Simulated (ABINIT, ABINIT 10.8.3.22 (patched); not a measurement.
# A GW run on NaF (Villiaumite) in ABINIT, with inputs changed

A base run on NaF (Villiaumite), then changed inputs.

Method: PBE and many-body steps on it, plane waves, in ABINIT 10.8.3.22 (patched build).

## Step 1: The starting structure

The structure is cubic, space group Fm-3m (No. 225). The conventional cell has a = 4.640 Å, b = 4.640 Å, c = 4.640 Å, α = 90.00°, β = 90.00°, γ = 90.00°. Na has 6 F at 2.32 Å nearest. Nearest to F lie 6 Na at 2.32 Å. Farther neighbours and most contacts between anions are not listed.

Coordinates:

```cif
data_structure
_symmetry_space_group_name_H-M 'P 1'
_symmetry_Int_Tables_number 1
_cell_length_a 3.2810
_cell_length_b 3.2810
_cell_length_c 3.2810
_cell_angle_alpha 60.000
_cell_angle_beta 60.000
_cell_angle_gamma 60.000
_cell_volume 24.97
loop_
_atom_site_label
_atom_site_type_symbol
_atom_site_fract_x
_atom_site_fract_y
_atom_site_fract_z
_atom_site_occupancy
Na1 Na 0.00000 0.00000 0.00000 1
F2 F 0.50000 0.50000 0.50000 1
```

The cell and positions come from the Crystallography Open Database and are kept as given unless a step says otherwise.

## Step 2: Screening, 4×4×4 mesh, 23 bands, screening to 108.8 eV

This step: ABINIT 10.8.3.22 (patched build); RPA screening on PBE, plane waves, norm-conserving pseudopotentials.

The RPA dielectric matrix is built and inverted for each q.

run.abi reads:

```
acell 3*1.0 Angstrom
rprim 
  -0.000000000000 2.320000000000 2.320000000000
  2.320000000000 -0.000000000000 2.320000000000
  2.320000000000 2.320000000000 -0.000000000000
ntypat 2
znucl 11 9
natom 2
typat 1 2
xred 
  0.000000000000 0.000000000000 0.000000000000
  0.500000000000 0.500000000000 0.500000000000
pp_dirpath "pseudos"
pseudos "Na.upf, F.upf"
ecut 38
ngkpt 4 4 4
nshiftk 1
shiftk 0 0 0
kptopt 1
chksymbreak 0
istwfk *1
occopt 1
irdwfk 1
optdriver 3
nband 23
ecuteps 4
inclvkb 2
awtr 1
symchi 1
indata_prefix "in"
outdata_prefix "out"
tmpdata_prefix "tmp"
```

Run with:

```sh
$ abinit run.abi > log
```

Output:

```text
.Version 10.8.3.22 of ABINIT. v10.8.2 released Aug 2026.

 Symmetries : space group Fm -3 m (#225); Bravais cF (face-center cubic)
[... echo of the input left out ...]
== DATASET  1 ==================================================================
-   mpi_nproc: 1, omp_nthreads: -1 (-1 if OMP is not activated)

--- !DatasetInfo
iteration_state: {dtset: 1, }
dimensions: {natom: 2, nkpt: 8, mband: 23, nsppol: 1, nspinor: 1, nspden: 1, mpw: 1917, }
cutoff_energies: {ecut:  38.0, pawecutdg:  -1.0, }
electrons: {nelect:   1.60000000E+01, charge:   0.00000000E+00, occopt:   1.00000000E+00, tsmear:   1.00000000E-02, }

 SCREENING: Calculation of the susceptibility and dielectric matrices

 Based on a program developped by R.W. Godby, V. Olevano, G. Onida, and L. Reining.
 Incorporated in ABINIT by V. Olevano, G.-M. Rignanese, and M. Torrent.
.Using double precision arithmetic ; gwpc =  8

[... cell and pseudopotentials left out ...]
--------------------------------------------------------------------------------

 ==== K-mesh for the wavefunctions ====
 Number of points in the irreducible wedge :     8
[... list of points left out ...]
 Together with 48 symmetry operations and time-reversal symmetry
 yields    64 points in the full Brillouin Zone.

 ==== Q-mesh for the screening function ====
 Number of points in the irreducible wedge :     8
[... list of points left out ...]
 Together with 48 symmetry operations and time-reversal symmetry
 yields    64 points in the full Brillouin Zone.

 setmesh: FFT mesh size selected  =    24x   24x   24
          total number of points  =        13824

 vcoul_init : cutoff-mode = AUXILIARY_FUNCTION
 q-points for optical limit:   1
     1)      0.000010    0.000020    0.000030

- screening: taking advantage of time-reversal symmetry
- Maximum band index for partially occupied states nbvw = 8
- Remaining bands to be divided among processors   nbcw = 15
- Number of bands treated by each node ~15

 Number of electrons calculated from density =   16.0000; Expected =   16.0000
 average of density, n =  0.094936
 r_s =    1.3599
 omega_plasma =   29.7215 [eV]

 calculating chi0 at frequencies [eV] :
  1    0.000000E+00    0.000000E+00
  2    0.000000E+00    2.972147E+01

--------------------------------------------------------------------------------
  q-point number  1        q = ( 0.000000, 0.000000, 0.000000) [r.l.u.]
--------------------------------------------------------------------------------
[... chi0 elements left out ...]
 For q-point:  0.000010 0.000020 0.000030
  dielectric constant =   1.7742
  dielectric constant without local fields =   1.8388

  Average fulfillment of the sum rule on Im[epsilon] for q-point    1 :     17.98  [%]
[... wings left out ...]
  q-point number  2        q = ( 0.250000, 0.000000, 0.000000) [r.l.u.]
--------------------------------------------------------------------------------
[... chi0 elements left out ...]
  Average fulfillment of the sum rule on Im[epsilon] for q-point    2 :     34.15  [%]

 [... 6 further q-points ...]
```

Elapsed: 5 s, on 1 MPI rank of Intel Xeon Platinum 8488C (Sapphire Rapids), shared host; peak memory 0.12 GiB.

This step gave:

```
ε∞ with local fields, on this mesh, along the program's q direction : 1.774
the same without local fields                                       : 1.839
plasma frequency                                                    : 29.72 eV
plane waves in the screening matrix                                 : 59
```

Local fields lower ε∞ by 4 %. On a Γ-centred mesh this coarse the value itself is usually too large, while a short band sum pulls it down.

## Step 3: Base

The self-energy is evaluated for the states that the input lists, and the levels follow from it, in one-shot runs by the linearised quasiparticle equation.

This step: G0W0 on PBE, plane waves, norm-conserving pseudopotentials.

run.abi, as its differences from that of step 2:

```diff
@@ -23,8 +23,15 @@
 irdwfk 1
-optdriver 3
+optdriver 4
 nband 23
+gwcalctyp 0
+ecutsigx 38
+symsigma 1
+nkptgw 1
+kptgw 
+  0.0000000000 0.0000000000 0.0000000000
+bdgw 
+  6 12
 ecuteps 4
-inclvkb 2
-awtr 1
-symchi 1
+irdscr 1
+ppmodel 1
 indata_prefix "in"
```

Run with:

```sh
$ abinit run.abi > log
```

Output:

```text
.Version 10.8.3.22 of ABINIT. v10.8.2 released Aug 2026.

 Symmetries : space group Fm -3 m (#225); Bravais cF (face-center cubic)
[... echo of the input left out ...]
== DATASET  1 ==================================================================
-   mpi_nproc: 1, omp_nthreads: -1 (-1 if OMP is not activated)

--- !DatasetInfo
iteration_state: {dtset: 1, }
dimensions: {natom: 2, nkpt: 8, mband: 23, nsppol: 1, nspinor: 1, nspden: 1, mpw: 1917, }
cutoff_energies: {ecut:  38.0, pawecutdg:  -1.0, }
electrons: {nelect:   1.60000000E+01, charge:   0.00000000E+00, occopt:   1.00000000E+00, tsmear:   1.00000000E-02, }

 SIGMA: Calculation of the GW corrections

 Based on a program developped by R.W. Godby, V. Olevano, G. Onida, and L. Reining.
 Incorporated in ABINIT by V. Olevano, G.-M. Rignanese, and M. Torrent.
.Using double precision arithmetic ; gwpc =  8

[... cell and pseudopotentials left out ...]
--------------------------------------------------------------------------------

 ==== K-mesh for the wavefunctions ====
 Number of points in the irreducible wedge :     8
[... list of points left out ...]
 Together with 48 symmetry operations and time-reversal symmetry
 yields    64 points in the full Brillouin Zone.

 ==== Q-mesh for screening function ====
 Number of points in the irreducible wedge :     8
[... list of points left out ...]
 Together with 48 symmetry operations and time-reversal symmetry
 yields    64 points in the full Brillouin Zone.

 vcoul_init : cutoff-mode = AUXILIARY_FUNCTION
 q-points for optical limit:   1
     1)      0.000010    0.000020    0.000030
 setmesh: FFT mesh size selected  =    36x   36x   36
          total number of points  =        46656

 Number of electrons calculated from density =   16.0000; Expected =   16.0000
 average of density, n =  0.094936
 r_s =    1.3599
 omega_plasma =   29.7215 [eV]

 === KS Band Gaps ===
  >>>> For spin  1
   Minimum direct gap =   6.3188 [eV], located at k-point      :   0.0000  0.0000  0.0000
   Fundamental gap    =   6.3188 [eV], Top of valence bands at :   0.0000  0.0000  0.0000
                                       Bottom of conduction at :   0.0000  0.0000  0.0000
 SIGMA fundamental parameters:
 PLASMON POLE MODEL  1
 number of plane-waves for SigmaX                 1917
 number of plane-waves for SigmaC and W             59
 number of plane-waves for wavefunctions          1917
 number of bands                                    23
 number of independent spin polarizations            1
 number of spinorial components                      1
 number of k-points in IBZ                           8
 number of q-points in IBZ                           8
 number of symmetry operations                      48
 number of k-points in BZ                           64
 number of q-points in BZ                           64
 number of frequencies for dSigma/dE                 9
 frequency step for dSigma/dE [eV]                0.25
 number of omega for Sigma on real axis              0
 max omega for Sigma on real axis  [eV]           0.00
 zcut for avoiding poles [eV]                     0.10

 EPSILON^-1 parameters (SCR file):
 dimension of the eps^-1 matrix on file             59
 dimension of the eps^-1 matrix used                59
 number of plane-waves for wavefunctions          1917
 number of bands                                    23
 number of q-points in IBZ                           8
 number of frequencies                               2
 number of real frequencies                          1
 number of imag frequencies                          1

 matrix elements of self-energy operator (all in [eV])

 Perturbative Calculation

--- !SelfEnergy_ee
iteration_state: {dtset: 1, }
kpoint     : [   0.000,    0.000,    0.000, ]
spin       : 1
KS_gap     :    6.319
QP_gap     :   10.480
Delta_QP_KS:    4.161
data: !SigmaeeData |
     Band     E0 <VxcDFT>   SigX SigC(E0)      Z dSigC/dE  Sig(E)    E-E0       E
        6  -1.395 -22.484 -30.128   4.718   0.825  -0.213 -24.897  -2.413  -3.809
        7  -1.395 -22.484 -30.128   4.718   0.825  -0.213 -24.897  -2.413  -3.809
        8  -1.395 -22.484 -30.128   4.718   0.825  -0.213 -24.897  -2.413  -3.809
        9   4.924  -9.385  -5.217  -2.241   0.907  -0.103  -7.638   1.747   6.671
       10  17.666  -7.114  -2.134  -2.552   0.904  -0.106  -4.918   2.196  19.862
       11  17.666  -7.114  -2.134  -2.552   0.904  -0.106  -4.918   2.196  19.862
       12  17.666  -7.114  -2.134  -2.552   0.904  -0.106  -4.918   2.196  19.862

== END DATASET(S) ==============================================================
================================================================================

 -outvars: echo values of variables after computation  --------
           etotal      0.0000000000E+00
            nband          23
             nkpt           8
          spgroup         225
 [... the other variables as echoed above ...]

 Calculation completed.
```

Elapsed: 2.1 s, on 1 MPI rank; peak memory 0.14 GiB.

Numbers from this step:

| Property | Result |
| --- | --- |
| G0W0 gap on the points computed | 10.48 eV |
| starting gap on the mesh | 6.319 eV |
| k of the valence top | 0, 0, 0 |
| k of the conduction bottom | 0, 0, 0 |
| Z at the valence top | 0.825 |
| Z at the conduction bottom | 0.907 |
| least direct G0W0 gap on the computed points | 10.48 eV |

The gap on the mesh goes from 6.32 eV to 10.48 eV, a correction of +4.16 eV.

## Step 4: No symmetry in the self-energy

run.abi, as its differences from that of step 3:

```diff
@@ -27,3 +27,3 @@
 ecutsigx 38
-symsigma 1
+symsigma 0
 nkptgw 1
```

Run with:

```sh
$ abinit run.abi > log
```

Output:

```text
.Version 10.8.3.22 of ABINIT. v10.8.2 released Aug 2026.

 Symmetries : space group Fm -3 m (#225); Bravais cF (face-center cubic)
[... echo of the input left out ...]
== DATASET  1 ==================================================================
-   mpi_nproc: 1, omp_nthreads: -1 (-1 if OMP is not activated)

--- !DatasetInfo
iteration_state: {dtset: 1, }
dimensions: {natom: 2, nkpt: 8, mband: 23, nsppol: 1, nspinor: 1, nspden: 1, mpw: 1917, }
cutoff_energies: {ecut:  38.0, pawecutdg:  -1.0, }
electrons: {nelect:   1.60000000E+01, charge:   0.00000000E+00, occopt:   1.00000000E+00, tsmear:   1.00000000E-02, }

 SIGMA: Calculation of the GW corrections

 Based on a program developped by R.W. Godby, V. Olevano, G. Onida, and L. Reining.
 Incorporated in ABINIT by V. Olevano, G.-M. Rignanese, and M. Torrent.
.Using double precision arithmetic ; gwpc =  8

[... cell and pseudopotentials left out ...]
--------------------------------------------------------------------------------

 ==== K-mesh for the wavefunctions ====
 Number of points in the irreducible wedge :     8
[... list of points left out ...]
 Together with 48 symmetry operations and time-reversal symmetry
 yields    64 points in the full Brillouin Zone.

 ==== Q-mesh for screening function ====
 Number of points in the irreducible wedge :     8
[... list of points left out ...]
 Together with 48 symmetry operations and time-reversal symmetry
 yields    64 points in the full Brillouin Zone.

 vcoul_init : cutoff-mode = AUXILIARY_FUNCTION
 q-points for optical limit:   1
     1)      0.000010    0.000020    0.000030
 setmesh: FFT mesh size selected  =    36x   36x   36
          total number of points  =        46656

 Number of electrons calculated from density =   16.0000; Expected =   16.0000
[...]
number of q-points in BZ                           64
 number of frequencies for dSigma/dE                 9
 frequency step for dSigma/dE [eV]                0.25
 number of omega for Sigma on real axis              0
 max omega for Sigma on real axis  [eV]           0.00
 zcut for avoiding poles [eV]                     0.10

 EPSILON^-1 parameters (SCR file):
 dimension of the eps^-1 matrix on file             59
 dimension of the eps^-1 matrix used                59
 number of plane-waves for wavefunctions          1917
 number of bands                                    23
 number of q-points in IBZ                           8
 number of frequencies                               2
 number of real frequencies                          1
 number of imag frequencies                          1

 matrix elements of self-energy operator (all in [eV])

 Perturbative Calculation

--- !SelfEnergy_ee
iteration_state: {dtset: 1, }
kpoint     : [   0.000,    0.000,    0.000, ]
spin       : 1
KS_gap     :    6.319
QP_gap     :   10.479
Delta_QP_KS:    4.160
data: !SigmaeeData |
     Band     E0 <VxcDFT>   SigX SigC(E0)      Z dSigC/dE  Sig(E)    E-E0       E
        6  -1.395 -22.484 -30.128   4.717   0.825  -0.213 -24.898  -2.414  -3.809
        7  -1.395 -22.484 -30.128   4.718   0.825  -0.213 -24.897  -2.413  -3.809
        8  -1.395 -22.484 -30.128   4.718   0.825  -0.212 -24.897  -2.413  -3.808
        9   4.924  -9.385  -5.217  -2.241   0.907  -0.103  -7.638   1.747   6.671
       10  17.666  -7.114  -2.134  -2.552   0.904  -0.106  -4.918   2.196  19.862
       11  17.666  -7.114  -2.134  -2.553   0.904  -0.106  -4.919   2.196  19.862
       12  17.666  -7.114  -2.134  -2.552   0.904  -0.106  -4.918   2.196  19.863

== END DATASET(S) ==============================================================
================================================================================

 -outvars: echo values of variables after computation  --------
           etotal      0.0000000000E+00
            nband          23
             nkpt           8
          spgroup         225
 [... the other variables as echoed above ...]

 Calculation completed.
```

It took 6.2 s on 1 MPI rank; peak memory 0.14 GiB.

Numbers from this step:

```
G0W0 gap on the points computed              : 10.48 eV
starting gap on the mesh                     : 6.319 eV
k of the valence top                         : 0, 0, 0
k of the conduction bottom                   : 0, 0, 0
Z at the valence top                         : 0.825
Z at the conduction bottom                   : 0.907
least direct G0W0 gap on the computed points : 10.48 eV
```

Against G0W0 in ABINIT (4×4×4 mesh, 23 bands, screening to 108.8 eV, Godby-Needs plasmon pole), the gap moves by −0.001 eV.

## Step 5: Fewer bands in the self-energy

run.abi, as its differences from that of step 4:

```diff
@@ -24,6 +24,6 @@
 optdriver 4
-nband 23
+nband 18
 gwcalctyp 0
 ecutsigx 38
-symsigma 0
+symsigma 1
 nkptgw 1
```

Run with:

```sh
$ abinit run.abi > log
```

Output:

```text
.Version 10.8.3.22 of ABINIT. v10.8.2 released Aug 2026.

 Symmetries : space group Fm -3 m (#225); Bravais cF (face-center cubic)
[... echo of the input left out ...]
== DATASET  1 ==================================================================
-   mpi_nproc: 1, omp_nthreads: -1 (-1 if OMP is not activated)

--- !DatasetInfo
iteration_state: {dtset: 1, }
dimensions: {natom: 2, nkpt: 8, mband: 18, nsppol: 1, nspinor: 1, nspden: 1, mpw: 1917, }
cutoff_energies: {ecut:  38.0, pawecutdg:  -1.0, }
electrons: {nelect:   1.60000000E+01, charge:   0.00000000E+00, occopt:   1.00000000E+00, tsmear:   1.00000000E-02, }

 SIGMA: Calculation of the GW corrections

 Based on a program developped by R.W. Godby, V. Olevano, G. Onida, and L. Reining.
 Incorporated in ABINIT by V. Olevano, G.-M. Rignanese, and M. Torrent.
.Using double precision arithmetic ; gwpc =  8

[... cell and pseudopotentials left out ...]
--------------------------------------------------------------------------------

 ==== K-mesh for the wavefunctions ====
 Number of points in the irreducible wedge :     8
[... list of points left out ...]
 Together with 48 symmetry operations and time-reversal symmetry
 yields    64 points in the full Brillouin Zone.

 ==== Q-mesh for screening function ====
 Number of points in the irreducible wedge :     8
[... list of points left out ...]
 Together with 48 symmetry operations and time-reversal symmetry
 yields    64 points in the full Brillouin Zone.

 vcoul_init : cutoff-mode = AUXILIARY_FUNCTION
 q-points for optical limit:   1
     1)      0.000010    0.000020    0.000030
 setmesh: FFT mesh size selected  =    36x   36x   36
          total number of points  =        46656

 Number of electrons calculated from density =   16.0000; Expected =   16.0000
[...]
number of q-points in BZ                           64
 number of frequencies for dSigma/dE                 9
 frequency step for dSigma/dE [eV]                0.25
 number of omega for Sigma on real axis              0
 max omega for Sigma on real axis  [eV]           0.00
 zcut for avoiding poles [eV]                     0.10

 EPSILON^-1 parameters (SCR file):
 dimension of the eps^-1 matrix on file             59
 dimension of the eps^-1 matrix used                59
 number of plane-waves for wavefunctions          1917
 number of bands                                    23
 number of q-points in IBZ                           8
 number of frequencies                               2
 number of real frequencies                          1
 number of imag frequencies                          1

 matrix elements of self-energy operator (all in [eV])

 Perturbative Calculation

--- !SelfEnergy_ee
iteration_state: {dtset: 1, }
kpoint     : [   0.000,    0.000,    0.000, ]
spin       : 1
KS_gap     :    6.319
QP_gap     :   10.440
Delta_QP_KS:    4.121
data: !SigmaeeData |
     Band     E0 <VxcDFT>   SigX SigC(E0)      Z dSigC/dE  Sig(E)    E-E0       E
        6  -1.395 -22.484 -30.128   4.829   0.826  -0.211 -24.809  -2.325  -3.720
        7  -1.395 -22.484 -30.128   4.829   0.826  -0.211 -24.809  -2.325  -3.720
        8  -1.395 -22.484 -30.128   4.829   0.826  -0.211 -24.809  -2.325  -3.720
        9   4.924  -9.385  -5.217  -2.189   0.908  -0.102  -7.589   1.796   6.720
       10  17.666  -7.114  -2.134  -2.321   0.909  -0.101  -4.698   2.416  20.083
       11  17.666  -7.114  -2.134  -2.321   0.909  -0.101  -4.698   2.416  20.083
       12  17.666  -7.114  -2.134  -2.321   0.909  -0.101  -4.698   2.416  20.083

== END DATASET(S) ==============================================================
================================================================================

 -outvars: echo values of variables after computation  --------
           etotal      0.0000000000E+00
            nband          18
             nkpt           8
          spgroup         225
 [... the other variables as echoed above ...]

 Calculation completed.
```

Run time: 2.1 s. Hardware: 1 MPI rank; peak memory 0.14 GiB.

Numbers from this step:

```
G0W0 gap on the points computed              : 10.44 eV
starting gap on the mesh                     : 6.319 eV
k of the valence top                         : 0, 0, 0
k of the conduction bottom                   : 0, 0, 0
Z at the valence top                         : 0.826
Z at the conduction bottom                   : 0.908
least direct G0W0 gap on the computed points : 10.44 eV
```

[end of part 1 of 2]

[Paths, hosts, dates, memory and timing lines, banners, echoed tables and standing remarks are left out of the program output.]

[Logs are printed without paths, hosts, clocks, repeated set-up lines and the standing remarks that a program may print on its own settings, such as how far it seeks lower states.]

[Runs of the session that timed out or met a known fault of the program may be left out.]

[Hosts, paths, dates, database ids (printed as entryN), source tags and the programs' standing remarks are cut or masked in the printed files.]

[G0W0 gaps are taken among the corrected bands and points alone; a level outside them can change the order at an edge.]

[Where the unnamed code stands beside ABINIT at settings called matched, ABINIT's density can come from a denser mesh and the files from another edition; pairs whose starting gaps differed by over 0.03 eV were left out, so agreement reads better than it is.]
